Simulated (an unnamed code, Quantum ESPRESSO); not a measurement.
# CsH (Pm-3m): potentials for phonons

Wanted: the same phonon run on CsH (Pm-3m) at several levels.

Calculated with Quantum ESPRESSO 7.5; DFT LDA, scalar-relativistic, plane waves, PseudoDojo norm-conserving pseudopotentials.

## (1) The structure

Symmetry: Pm-3m, No. 221, cubic system. Conventional cell: a = 3.818 Å, b = 3.818 Å, c = 3.818 Å, α = 90.00°, β = 90.00°, γ = 90.00°. Cs has 8 H at 3.31 Å nearest. Nearest to H lie 8 Cs at 3.31 Å. Farther neighbours are not listed.

## (2) A first look

Before anything dear is run, a loose run with smearing shows whether this is a metal and how far the cell is from rest.

probe.in

```
 &control
    calculation='scf',
    prefix='x',
    outdir='./tmp',
    pseudo_dir='./pseudo',
    tprnfor=.true.,
    tstress=.true.,
    verbosity='high',
 /
 &system
    ibrav=0,
    nat=2,
    ntyp=2,
    ecutwfc=74.0,
    occupations='smearing',
    smearing='gaussian',
    degauss=0.01,
 /
 &electrons
    conv_thr=1.0d-07,
    mixing_beta=0.7,
    electron_maxstep=100,
 /
ATOMIC_SPECIES
 Cs    132.9055  Cs.upf
 H       1.0080  H.upf
CELL_PARAMETERS angstrom
     3.818408540    0.000000000    0.000000000
     0.000000000    3.818408540    0.000000000
     0.000000000    0.000000000    3.818408540
ATOMIC_POSITIONS crystal
 Cs     0.000000000   0.000000000   0.000000000
 H      0.500000000   0.500000000   0.500000000
K_POINTS automatic
 6 6 6 0 0 0
```

Launch:

```
OMP_NUM_THREADS=1 mpirun -n 2 pw.x -nk 2 -in probe.in > probe.out
```

What it wrote:

```text
[banners, grids, parts of the stress and lines that vanish by symmetry left out]
Program PWSCF v.7.5
     Message from routine setup:
     using ibrav=0 with symmetry is DISCOURAGED, use correct ibrav instead
[...]
kinetic-energy cutoff     =      74.0000  Ry
     charge density cutoff     =     296.0000  Ry
     scf convergence threshold =      1.0E-07
[...]
Exchange-correlation= SLA  PW   NOGX NOGC
                           (   1   4   0   0   0   0   0)
[...]
48 Sym. Ops., with inversion, found
[...]
(     0          1          0      )
                  (     0          0          1      )
[...]
(  0.0000000  1.0000000  0.0000000 )
                  (  0.0000000  0.0000000  1.0000000 )
[...]
(     0         -1          0      )
                  (     0          0          1      )
[...]
(     0          0          1      )
                  (     1          0          0      )
[...]
( -1.0000000  0.0000000  0.0000000 )
                  (  0.0000000  1.0000000  0.0000000 )
[...]
number of k points=    20  Gaussian smearing, width (Ry)=  0.0100
[...]
c_bands:  1 eigenvalues not converged
[...]
End of self-consistent calculation
[...]
the Fermi energy is     5.2995 ev
!    total energy              =     -48.05510833 Ry
[...]
convergence has been achieved in   6 iterations
[...]
atom    1 type  1   force =     0.00000000    0.00000000    0.00000000
     atom    2 type  2   force =     0.00000000    0.00000000    0.00000000
[...]
Total force =     0.000000     Total SCF correction =     0.000000
[...]
total   stress  (Ry/bohr**3)                   (kbar)     P=      -19.53
[...]
XML data file, charge density, pseudopotentials, collected wavefunctions

   JOB DONE.
```

The job ended after 5 s (2 MPI ranks of AMD EPYC 9R45, shared host).

Numbers from this step:

```yaml
volume_per_atom: 27.84 Å³
pressure: -1.953 GPa
gap_on_the_k_mesh: 2.298 eV
```

A gap of 2.3 eV opens on this mesh, so the crystal is taken as an insulator; the start stands at -2.0 GPa.

## (3) Relaxation

Frequencies change by per cents with a per cent of volume, so the structure is first brought to rest at this level of theory.

relax.in

```
 &control
    calculation='vc-relax',
    prefix='x',
    outdir='./tmp',
    pseudo_dir='./pseudo',
    tprnfor=.true.,
    tstress=.true.,
    forc_conv_thr=2.0d-05,
    etot_conv_thr=1.0d-07,
    nstep=40,
 /
 &system
    ibrav=0,
    nat=2,
    ntyp=2,
    ecutwfc=74.0,
    occupations='fixed',
    nbnd=7,
 /
 &electrons
    conv_thr=1.0d-11,
    mixing_beta=0.7,
    electron_maxstep=100,
 /
 &ions
 /
 &cell
    press_conv_thr=0.1,
 /
ATOMIC_SPECIES
 Cs    132.9055  Cs.upf
 H       1.0080  H.upf
CELL_PARAMETERS angstrom
     3.818408540    0.000000000    0.000000000
     0.000000000    3.818408540    0.000000000
     0.000000000    0.000000000    3.818408540
ATOMIC_POSITIONS crystal
 Cs     0.000000000   0.000000000   0.000000000
 H      0.500000000   0.500000000   0.500000000
K_POINTS automatic
 6 6 6 0 0 0
```

Launch:

```
OMP_NUM_THREADS=1 mpirun -n 2 pw.x -nk 2 -in relax.in > relax.out
```

What it wrote:

```text
[banners, grids, parts of the stress and lines that vanish by symmetry left out]
[banner, memory and clock lines left out]
Program PWSCF v.7.5

[...]
kinetic-energy cutoff     =      74.0000  Ry
     charge density cutoff     =     296.0000  Ry
     scf convergence threshold =      1.0E-11
[...]
energy convergence thresh.=      1.0E-07
     force convergence thresh. =      2.0E-05
     press convergence thresh. =      1.0E-01
     Exchange-correlation= SLA  PW   NOGX NOGC
                           (   1   4   0   0   0   0   0)
[...]
48 Sym. Ops., with inversion, found
[...]
number of k points=    20
[...]
End of self-consistent calculation
[...]
highest occupied, lowest unoccupied level (ev):     4.2486    6.5462
!    total energy              =     -48.05510835 Ry
[...]
convergence has been achieved in  11 iterations
[...]
atom    1 type  1   force =     0.00000000    0.00000000    0.00000000
     atom    2 type  2   force =     0.00000000    0.00000000    0.00000000
     Total force =     0.000000     Total SCF correction =     0.000000
[...]
total   stress  (Ry/bohr**3)                   (kbar)     P=      -19.61
[...]
number of bfgs steps    =   0
[...]
CELL_PARAMETERS (angstrom)
[...]
ATOMIC_POSITIONS (crystal)
Cs               0.0000000000        0.0000000000        0.0000000000
H                0.5000000000        0.5000000000        0.5000000000
[...]
New effective cutoffs (rho, wfc):  297.69   74.49
[...]
End of self-consistent calculation
[...]
highest occupied, lowest unoccupied level (ev):     4.3215    6.6421
!    total energy              =     -48.05559583 Ry
[...]
convergence has been achieved in   5 iterations
[...]
atom    1 type  1   force =     0.00000000    0.00000000    0.00000000
     atom    2 type  2   force =     0.00000000    0.00000000    0.00000000
     Total force =     0.000000     Total SCF correction =     0.000000
[...]
total   stress  (Ry/bohr**3)                   (kbar)     P=      -18.70
[...]
number of bfgs steps    =   1
[...]
WARNING: bfgs curvature condition failed, Theta= 0.845
[...]
CELL_PARAMETERS (angstrom)
[...]
ATOMIC_POSITIONS (crystal)
Cs               0.0000000000        0.0000000000        0.0000000000
H                0.5000000000        0.5000000000        0.5000000000
[...]
New effective cutoffs (rho, wfc):  300.70   75.24
[...]
End of self-consistent calculation
[...]
highest occupied, lowest unoccupied level (ev):     4.4325    6.7887
!    total energy              =     -48.05627611 Ry
[...]
convergence has been achieved in   6 iterations
[...]
atom    1 type  1   force =     0.00000000    0.00000000    0.00000000
     atom    2 type  2   force =     0.00000000    0.00000000    0.00000000
     Total force =     0.000000     Total SCF correction =     0.000000
[...]
total   stress  (Ry/bohr**3)                   (kbar)     P=      -17.22
[...]
number of bfgs steps    =   2
[...]
CELL_PARAMETERS (angstrom)
[...]
ATOMIC_POSITIONS (crystal)
[...]
New effective cutoffs (rho, wfc):  305.30   76.39
[...]
End of self-consistent calculation
[...]
atom    2 type  2   force =     0.00000000    0.00000000    0.00000000
     Total force =     0.000000     Total SCF correction =     0.000000
[...]
total   stress  (Ry/bohr**3)                   (kbar)     P=       -2.13
[...]
number of bfgs steps    =   5
[...]
New effective cutoffs (rho, wfc):  326.35   81.66
[...]
highest occupied, lowest unoccupied level (ev):     5.3932    7.8128
!    total energy              =     -48.05902524 Ry
[...]
convergence has been achieved in   6 iterations
[...]
atom    1 type  1   force =     0.00000000    0.00000000    0.00000000
     atom    2 type  2   force =     0.00000000    0.00000000    0.00000000
     Total force =     0.000000     Total SCF correction =     0.000000
[...]
total   stress  (Ry/bohr**3)                   (kbar)     P=        0.28
[...]
number of bfgs steps    =   6
[...]
New effective cutoffs (rho, wfc):  326.02   81.57
[...]
highest occupied, lowest unoccupied level (ev):     5.3807    7.8010
!    total energy              =     -48.05902570 Ry
[...]
convergence has been achieved in   5 iterations
[...]
atom    1 type  1   force =     0.00000000    0.00000000    0.00000000
     atom    2 type  2   force =     0.00000000    0.00000000    0.00000000
     Total force =     0.000000     Total SCF correction =     0.000000
[...]
total   stress  (Ry/bohr**3)                   (kbar)     P=       -0.01
[...]
number of bfgs steps    =   7
[...]
small trust_radius: resetting bfgs history
[...]
CELL_PARAMETERS (angstrom)
[...]
ATOMIC_POSITIONS (crystal)
[...]
New effective cutoffs (rho, wfc):  326.02   81.58
[...]
End of self-consistent calculation
[...]
highest occupied, lowest unoccupied level (ev):     5.3807    7.8010
!    total energy              =     -48.05902570 Ry
[...]
convergence has been achieved in   1 iterations
[...]
atom    1 type  1   force =     0.00000000    0.00000000    0.00000000
     atom    2 type  2   force =     0.00000000    0.00000000    0.00000000
     Total force =     0.000000     Total SCF correction =     0.000000
[...]
total   stress  (Ry/bohr**3)                   (kbar)     P=       -0.01
[...]
bfgs converged in   9 scf cycles and   8 bfgs steps
[...]
End of BFGS Geometry Optimization
     Final enthalpy           =     -48.0590257004 Ry
     File ./tmp/x.bfgs deleted, as requested
[...]
CELL_PARAMETERS (angstrom)
[...]
ATOMIC_POSITIONS (crystal)
Cs               0.0000000000        0.0000000000        0.0000000000
H                0.5000000000        0.5000000000        0.5000000000
[...]
Final scf calculation at the relaxed structure.
[...]
kinetic-energy cutoff     =      74.0000  Ry
     charge density cutoff     =     296.0000  Ry
     scf convergence threshold =      1.0E-13
[...]
press convergence thresh. =      1.0E-01
     Exchange-correlation= SLA  PW   NOGX NOGC
                           (   1   4   0   0   0   0   0)
[...]
48 Sym. Ops., with inversion, found
[...]
number of k points=    20
[...]
c_bands:  1 eigenvalues not converged
     c_bands:  1 eigenvalues not converged
     c_bands:  1 eigenvalues not converged
     c_bands:  1 eigenvalues not converged
     c_bands:  1 eigenvalues not converged
     c_bands:  1 eigenvalues not converged
[...]
End of self-consistent calculation
[...]
highest occupied, lowest unoccupied level (ev):     5.3807    7.8010
!    total energy              =     -48.05901598 Ry
[...]
convergence has been achieved in  12 iterations
[...]
atom    1 type  1   force =     0.00000000    0.00000000    0.00000000
     atom    2 type  2   force =     0.00000000    0.00000000    0.00000000
     Total force =     0.000000     Total SCF correction =     0.000000
[...]
total   stress  (Ry/bohr**3)                   (kbar)     P=       -0.06
[...]
XML data file, charge density, pseudopotentials, collected wavefunctions
```

Run time: 30 s. Hardware: 2 MPI ranks.

Relaxation path:

| step | energy less that of the first step (eV) | largest force (eV/Å) | pressure (GPa) | volume (Å³) |
| --- | --- | --- | --- | --- |
| 1 | 0.0000 | 0.0000 | -1.96 | 55.67 |
| 2 | -0.0066 | 0.0000 | -1.87 | 55.12 |
| 3 | -0.0159 | 0.0000 | -1.72 | 54.29 |
| 4 | -0.0281 | 0.0000 | -1.48 | 53.07 |
| 5 | -0.0423 | 0.0000 | -1.04 | 51.27 |
| 6 | -0.0529 | 0.0000 | -0.21 | 48.65 |
| 7 | -0.0533 | 0.0000 | 0.03 | 48.02 |
| 8 | -0.0533 | 0.0000 | 0.00 | 48.09 |
| 9 | -0.0533 | 0.0000 | 0.00 | 48.09 |
| 10 | -0.0532 | 0.0000 | -0.01 | 48.09 |

| conventional cell, symmetrised | before | after | change |
| --- | --- | --- | --- |
| a (Å) | 3.818 | 3.637 | -4.8 % |
| b (Å) | 3.818 | 3.637 | -4.8 % |
| c (Å) | 3.818 | 3.637 | -4.8 % |
| volume (Å³/atom) | 27.84 | 24.05 | -13.6 % |

The relaxed structure:

```xyz
2
Lattice="3.6366 0.0000 0.0000 0.0000 3.6366 0.0000 0.0000 0.0000 3.6366" Properties=species:S:1:pos:R:3 pbc="T T T"
Cs    0.0000    0.0000    0.0000
H     1.8183    1.8183    1.8183
```

The last row of the table of steps is pw.x's closing run on a basis chosen anew for the final cell, so its energy can jump.

This step gave:

- volume per atom: 24.05 Å³
- pressure: -0.006000 GPa
- gap on the k-mesh: 2.420 eV

The volume changes by -13.6 % from the cell with which this run began.

## (4) Ground state

The response is built on this ground state, so it is converged far tighter than an energy would need. With a gap, occupations are fixed, which also allows the response to an electric field.

scf.in

```
 &control
    calculation='scf',
    prefix='x',
    outdir='./tmp',
    pseudo_dir='./pseudo',
    tprnfor=.true.,
    tstress=.true.,
 /
 &system
    ibrav=0,
    nat=2,
    ntyp=2,
    ecutwfc=74.0,
    occupations='fixed',
    nbnd=7,
 /
 &electrons
    conv_thr=1.0d-12,
    mixing_beta=0.7,
    electron_maxstep=100,
 /
ATOMIC_SPECIES
 Cs    132.9055  Cs.upf
 H       1.0080  H.upf
CELL_PARAMETERS angstrom
     3.636554869    0.000000000    0.000000000
     0.000000000    3.636554869    0.000000000
     0.000000000    0.000000000    3.636554869
ATOMIC_POSITIONS crystal
 Cs     0.000000000   0.000000000   0.000000000
 H      0.500000000   0.500000000   0.500000000
K_POINTS automatic
 6 6 6 0 0 0
```

Launch:

```
OMP_NUM_THREADS=1 mpirun -n 2 pw.x -nk 2 -in scf.in > scf.out
```

What it wrote:

```text
[banners, grids, parts of the stress and lines that vanish by symmetry left out]
[banner, memory and clock lines left out]
Program PWSCF v.7.5

[...]
kinetic-energy cutoff     =      74.0000  Ry
     charge density cutoff     =     296.0000  Ry
     scf convergence threshold =      1.0E-12
[...]
Exchange-correlation= SLA  PW   NOGX NOGC
                           (   1   4   0   0   0   0   0)
[...]
48 Sym. Ops., with inversion, found
[...]
number of k points=    20
[...]
c_bands:  1 eigenvalues not converged
[...]
End of self-consistent calculation
[...]
highest occupied, lowest unoccupied level (ev):     5.3807    7.8010
!    total energy              =     -48.05901598 Ry
[...]
convergence has been achieved in  11 iterations
[...]
atom    1 type  1   force =     0.00000000    0.00000000    0.00000000
     atom    2 type  2   force =     0.00000000    0.00000000    0.00000000
     Total force =     0.000000     Total SCF correction =     0.000000
[...]
total   stress  (Ry/bohr**3)                   (kbar)     P=       -0.06
[...]
XML data file, charge density, pseudopotentials, collected wavefunctions
```

It took 5.3 s on 2 MPI ranks.

The cell stands at -0.0060 GPa, close enough for phonons.

(Part 1 of 3 ends here.)

[Host names and launcher messages were left out of these logs when they were recorded.]

[Logs are printed without paths, hosts, clocks, repeated set-up lines and the standing remarks that a program may print on its own settings, such as how far it seeks lower states.]

[Hosts, paths, dates, database ids (printed as entryN), source tags and the programs' standing remarks are cut or masked in the printed files.]
